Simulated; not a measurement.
# Angle-resolved view of monolayer MgCl2, part 2 of 2

Wanted: the bands by layer, the work function or ionisation potential, and valence spectra of monolayer MgCl2.

DFT, PBEsol, plane-wave PAW, default files, scalar-relativistic.

So far, gap on the k-mesh (eV): step 2 (relaxing the atoms) 5.27.

## 3. Layer-resolved bands, DOS and potential (continued)

The DOS has structure finer than the step of the table below, so its rows give means over 1 eV, whole bins alone (the curve runs from -14.8 to 9.83 eV). Peaks (eV: height): total -12.6: 11.2, -1.4: 7.85, -0.8: 8.42, -0.1: 6.46; Cl 3p -2.7: 2.97, -1.4: 7.67, -0.8: 8.31, -0.1: 6.43; Cl 3s -12.6: 11.1; Mg 3s -2.7: 0.591, 6.5: 0.704, 7.0: 1.02, 8.4: 0.740; Mg 3p* 7.4: 2.20, 8.0: 4.37, 8.4: 4.82, 9.7: 5.86.

* holds the states left over by the projection beside any projected weight of its own. Table of DOS by E, zero at the valence-band maximum; means over each step; values in states/eV/cell:

```tsv
E (eV)	total	Cl 3p	Cl 3s	Mg 3s	Mg 3p*
-14	0	0	0	0	0
-13	3.48	0.00984	3.29	0.172	2.1e-4
-12	0.518	0.00113	0.512	0.00349	4.0e-5
-11	0	0	0	0	0
-10	0	0	0	0	0
-9	0	0	0	0	0
-8	0	0	0	0	0
-7	0	0	0	0	0
-6	0	0	0	0	0
-5	0	0	0	0	0
-4	0	0	0	0	0
-3	1.08	0.874	0.0137	0.177	0.0105
-2	2.62	2.43	0.0308	0.119	0.0423
-1	5.25	5.16	0.0108	0.0103	0.0688
0	3.05	3.03	0.00105	0.00113	0.0147
1	0	0	0	0	0
2	0	0	0	0	0
3	0	0	0	0	0
4	0	0	0	0	0
5	0.0656	0.00713	0.00831	0.0456	0.00456
6	0.519	0.0622	0.0474	0.324	0.0852
7	1.96	0.132	0.0492	0.565	1.22
8	3.22	0.102	0.0133	0.285	2.82
9	3.34	0.0575	0.00678	0.124	3.15
```

Sums over each group's atoms; a table of it gives point samples, which can step over narrow peaks. DOS of the group against E, zero at the valence-band maximum; values in states/eV:

```tsv
E (eV)	layer 1: Cl 3p	layer 3: Cl 3p	layer 1: Cl 3s	layer 3: Cl 3s	layer 2: Mg 3s
-14	0	0	0	0	0
-13	0.00353	0.00353	0.831	0.831	0.244
-12	0	0	2.4e-5	2.4e-5	0
-11	0	0	0	0	0
-10	0	0	0	0	0
-9	0	0	0	0	0
-8	0	0	0	0	0
-7	0	0	0	0	0
-6	0	0	0	0	0
-5	0	0	0	0	0
-4	0	0	0	0	0
-3	0.147	0.147	0.00129	0.00129	0.0687
-2	0.588	0.588	0.0159	0.0159	0.108
-1	1.78	1.78	0.00371	0.00371	0.00500
0	1.84	1.84	4.3e-4	4.3e-4	6.7e-4
1	0	0	0	0	0
2	0	0	0	0	0
3	0	0	0	0	0
4	0	0	0	0	0
5	6.2e-4	6.2e-4	8.2e-4	8.2e-4	0.00858
6	0.0263	0.0263	0.0208	0.0208	0.277
7	0.0828	0.0828	0.0312	0.0312	0.713
8	0.0267	0.0267	0.00426	0.00426	0.138
9	0.0176	0.0176	0.00252	0.00252	0.0691
```

This run's widths, added to any smearing of the DOS itself: Gaussian 0.6 eV, Lorentzian 0.1 eV plus 0.03 an eV of depth. The intensity by binding energy, zero at the valence-band maximum; values in % of the maximum within 13 eV:

```tsv
binding energy (eV)	21.2 eV	40.8 eV	100 eV	1486.7 eV	9251.7 eV
-1	1.70	0.574	1.74	0.693	0.140
0	63.2	18.9	63.1	23.6	3.07
1	91.1	27.8	91.2	34.3	4.72
2	43.8	15.6	44.8	17.8	3.48
3	14.9	6.65	15.7	6.63	1.62
4	0.952	0.489	1.06	0.521	0.206
5	0.405	0.310	0.523	0.328	0.195
6	0.235	0.301	0.383	0.313	0.236
7	0.155	0.357	0.358	0.365	0.314
8	0.110	0.487	0.409	0.493	0.457
9	0.0826	0.760	0.568	0.765	0.738
10	0.0643	1.43	0.992	1.43	1.41
11	0.0516	3.79	2.55	3.79	3.78
12	-	30.8	20.5	30.9	30.9
13	-	70.8	46.7	70.6	70.5
14	-	6.32	4.19	6.30	6.28
```

Maxima picked by a test of local sharpness, so broad peaks and shoulders can be missing; peaks within 0.45 eV of a curve's cut are left out. Valence peaks, by row:

```tsv
photon energy (eV)	binding energy (eV)	height (% of the maximum within 13 eV)	main shell	its share (%)
21.2	1.396	93.48	Cl 3p	99.96
21.2	0.5957	100	Cl 3p	99.99
40.8	12.65	100	Cl 3s	98.32
40.8	1.396	29.18	Cl 3p	94.53
40.8	0.6457	30.11	Cl 3p	97.97
100	12.65	66.1	Cl 3s	98.87
100	1.396	93.97	Cl 3p	99.15
100	0.5957	100	Cl 3p	99.71
1487	12.65	100	Cl 3s	99.32
1487	1.396	35.63	Cl 3p	97.42
1487	0.5957	37.46	Cl 3p	99.17
9252	12.65	100	Cl 3s	99.58
9252	1.446	5.25	Cl 3p	82.57
```

From the valence-band maximum. Table of planar mean, electrostatic potential by z:

z (Å), planar mean, electrostatic potential (eV) and a bar from the least value:
```
      0.0       8.05 ##############################
      0.5       8.05 ##############################
      1.0       8.05 ##############################
      1.5       8.05 ##############################
      2.0       8.05 ##############################
      2.5       8.05 ##############################
      3.0       8.05 ##############################
      3.5       8.05 ##############################
      4.0       8.05 ##############################
      4.5       8.04 ##############################
      5.0       8.04 ##############################
      5.5       8.01 ##############################
      6.0       7.87 #############################
      6.5       7.08 ###########################
      7.0       3.11 ###############
      7.5      -0.87 ###
      8.0      -0.08 #####
      8.5      -0.73 ###
      9.0      -1.82 
      9.5       0.46 #######
     10.0      -1.08 ##
     10.5       1.39 ##########
     11.0       6.33 #########################
     11.5       7.74 #############################
     12.0       7.99 ##############################
     12.5       8.04 ##############################
     13.0       8.04 ##############################
     13.5       8.05 ##############################
     14.0       8.05 ##############################
     14.5       8.05 ##############################
     15.0       8.05 ##############################
     15.5       8.05 ##############################
     16.0       8.05 ##############################
     16.5       8.05 ##############################
     17.0       8.05 ##############################
     17.5       8.05 ##############################
```

Shapes are the site's partial DOS without matrix elements, which overweights lines from ligand s bands. The intensity by emission energy less the core level's binding energy, zero at the valence-band maximum; read off at these points; values in % of the unpolarised maximum:

```tsv
emission energy less the core level's binding energy (eV)	Cl K-beta	Cl K-beta, E along x	Cl K-beta, E along y	Cl K-beta, E along z	Cl L2,3	Mg L2,3
-14.50	0.185	0.176	0.176	0.202	2.71	1.30
-14.00	0.210	0.192	0.192	0.245	5.38	2.82
-13.50	0.256	0.215	0.215	0.339	16.0	10.7
-13.00	0.337	0.246	0.246	0.518	65.5	45.3
-12.50	0.369	0.269	0.269	0.568	90.3	35.6
-12.00	0.327	0.278	0.278	0.423	25.8	7.19
-11.50	0.315	0.297	0.297	0.351	7.18	2.26
-11.00	0.332	0.325	0.325	0.345	3.30	1.13
-10.50	0.361	0.360	0.360	0.363	1.91	0.689
-10.00	0.400	0.403	0.403	0.395	1.25	0.469
-9.50	0.448	0.454	0.454	0.438	0.879	0.345
-9.00	0.507	0.515	0.515	0.491	0.654	0.269
-8.50	0.580	0.591	0.591	0.557	0.505	0.221
-8.00	0.670	0.685	0.685	0.639	0.403	0.190
-7.50	0.784	0.805	0.805	0.743	0.328	0.171
-7.00	0.932	0.960	0.960	0.875	0.273	0.162
-6.50	1.13	1.17	1.17	1.05	0.231	0.162
-6.00	1.39	1.45	1.45	1.28	0.199	0.174
-5.50	1.77	1.86	1.86	1.60	0.173	0.201
-5.00	2.34	2.48	2.48	2.06	0.153	0.257
-4.50	3.28	3.54	3.54	2.77	0.138	0.375
-4.00	5.06	5.59	5.59	3.99	0.130	0.679
-3.50	9.41	10.9	10.9	6.43	0.141	2.46
-3.00	21.8	26.5	26.5	12.5	0.404	43.5
-2.50	37.7	43.9	43.9	25.2	0.997	92.2
-2.00	57.0	59.7	59.7	51.5	0.971	37.5
-1.50	89.2	88.5	88.5	90.7	0.782	14.2
-1.37	93.5	90.5	90.5	99.3	0.653	9.80
-1.00	97.7	82.9	82.9	127	0.365	3.14
-0.77	99.9	81.3	81.3	137	0.310	2.41
-0.50	97.1	86.2	86.2	119	0.206	1.55
0.00	66.5	72.9	72.9	53.9	0.0983	0.546
0.50	25.3	28.2	28.2	19.5	0.0597	0.165
1.00	10.4	11.0	11.0	9.22	0.0518	0.119
```

The spectra weight each projected shell by its atomic cross section (Dirac–Hartree–Slater) and angular factor, for linear light with the analyser at 10° from the polarisation. Broadening, on top of any smearing of the DOS itself: a Gaussian of 0.6 eV and a Lorentzian of 0.1 eV plus 0.03 times the binding energy (full widths), Fermi edge at 77 K. Each atom is damped by exp[−depth/(λ cos θ)], θ = 60° from the normal, λ from the universal curve. Curves are cut 10 eV under the photon energy, above any shell that the free atom's threshold puts out of reach, or at the lower edge of the window: 11.2 eV at 21.2 eV, 14.8 eV at 40.8 eV, 14.8 eV at 100 eV, 14.8 eV at 1486.7 eV and 14.8 eV at 9251.7 eV. A star in tables and legends marks shells that hold the states left over by the projection (0.9 % of the filled ones), a stand-in for orbitals that the files don't project on. Dipole terms alone, which is rough above 3 keV; no background, satellites or final-state effects.

How the area divides among the shells (%):

```tsv
shell	21.2 eV	40.8 eV	100 eV	1486.7 eV	9251.7 eV
Cl 3s	0.0	63.0	26.7	59.4	91.3
Cl 3p	99.9	33.6	72.5	39.5	7.6
Mg 3s	0.1	3.1	0.7	1.1	1.1
```

Cross sections used, in Mb an electron:

```tsv
shell	21.2 eV	40.8 eV	100 eV	1486.7 eV	9251.7 eV
Cl 3s	-	0.19	0.13	0.0012	1.4e-5
Cl 3p	2.7	0.12	0.15	3.8e-4	8.2e-7
Mg 3s	0.12	0.085	0.029	1.8e-4	1.4e-6
```

Regions along c: top from 9.8 to 14.1 Å, middle from 8.2 to 9.4 Å.

States with weight above 0.08 nearest the zero at M of the zone, within the window kept, -2.9 to 8.0 eV (levels that the program groups as degenerate share a row):

```tsv
E (eV)	weight, total	weight, top	weight, middle
-2.86	1.00	0.31	0.16
-1.77	1.00	0.38	0.07
-1.30	1.00	0.34	0.14
-0.91	2.00	0.55	0.53
-0.42	1.00	0.39	0.05
7.04	2.00	0.56	0.45
```

States with weight above 0.08 nearest the zero at Γ of the zone, within the window kept, -2.9 to 8.0 eV (levels that the program groups as degenerate share a row):

```tsv
E (eV)	weight, total	weight, top	weight, middle
-1.78	1.00	0.27	0.30
-1.30	2.00	0.69	0.22
-0.63	1.00	0.28	0.23
-0.08	2.00	0.76	0.14
5.28	1.00	0.30	0.19
6.43	1.00	0.34	0.12
7.88	1.00	0.36	0.05
7.89	1.00	0.22	0.03
```

States with weight above 0.08 nearest the zero at X of the zone, within the window kept, -2.9 to 8.0 eV (levels that the program groups as degenerate share a row):

```tsv
E (eV)	weight, total	weight, top	weight, middle
-2.74	1.00	0.57	0.17
-1.65	1.00	0.23	0.22
-1.14	1.00	0.00	0.10
-0.79	1.00	0.12	0.21
-0.44	1.00	0.32	0.14
0.00	1.00	0.74	0.08
6.87	1.00	0.10	0.24
```

The largest force component on a free atom is 0.017 eV/Å, so the atoms are at rest for these settings too.

## 4. Results

| Quantity | Value |
| --- | --- |
| ionisation potential | 8.05 eV |
| electron affinity (Kohn–Sham) | 2.77 eV |

What this shows: The valence top of monolayer MgCl2 lies 8.05 eV below the vacuum and the lowest empty level 2.77 eV. The gap on the path is indirect, from X to Γ. At 21.2 eV the valence spectrum has its highest listed peaks within 10.8 eV at 0.6 eV (Cl 3p) and 1.4 eV (Cl 3p). At 1486.7 eV the valence spectrum has its highest listed peaks within 13 eV at 0.6 eV (Cl 3p), 1.4 eV (Cl 3p) and 12.6 eV (Cl 3s). The shell named is the one with most of the intensity, cross sections included, not always the one with most states there. The Cl 3p share drops to 34 % at 40.8 eV: its radial node makes the dipole matrix element pass through a Cooper minimum near there. In the main run, from 1486.7 eV towards hard X-rays the Cl 3s share grows by 32 points, as its cross section falls more slowly with photon energy than those of the shells it gains on. The structure comes from a computed Materials Project entry, not from a measurement. The in-plane lattice is the parent's, not this functional's own, and band edges are sensitive to such strain. The affinity uses the Kohn–Sham gap, which is too small, so the true affinity is lower and the true ionisation potential usually higher.

What the underlying runs cost (MgCl2, 3 atoms, cutoff 420 eV), all on 4 threads of Intel Xeon Platinum 8488C (Sapphire Rapids), shared host:

| run | level | k-mesh | wall time |
| --- | --- | --- | --- |
| relaxation of atoms | PBEsol+D3(BJ) | 6×6×1 | 2.4 s |
| SCF, states at listed k-points, fields at the nuclei and DOS | PBEsol | 8×8×1 | 4.8 s |

[Logs are printed without paths, hosts, clocks, repeated set-up lines and the standing remarks that a program may print on its own settings, such as how far it seeks lower states.]

[Hosts, paths, dates, database ids (printed as entryN), source tags and the programs' standing remarks are cut or masked in the printed files.]

[Maps of the electrostatic potential energy from the program leave out the sawtooth potential of an applied field or a dipole correction, so their vacuum need not be flat; work functions include it.]
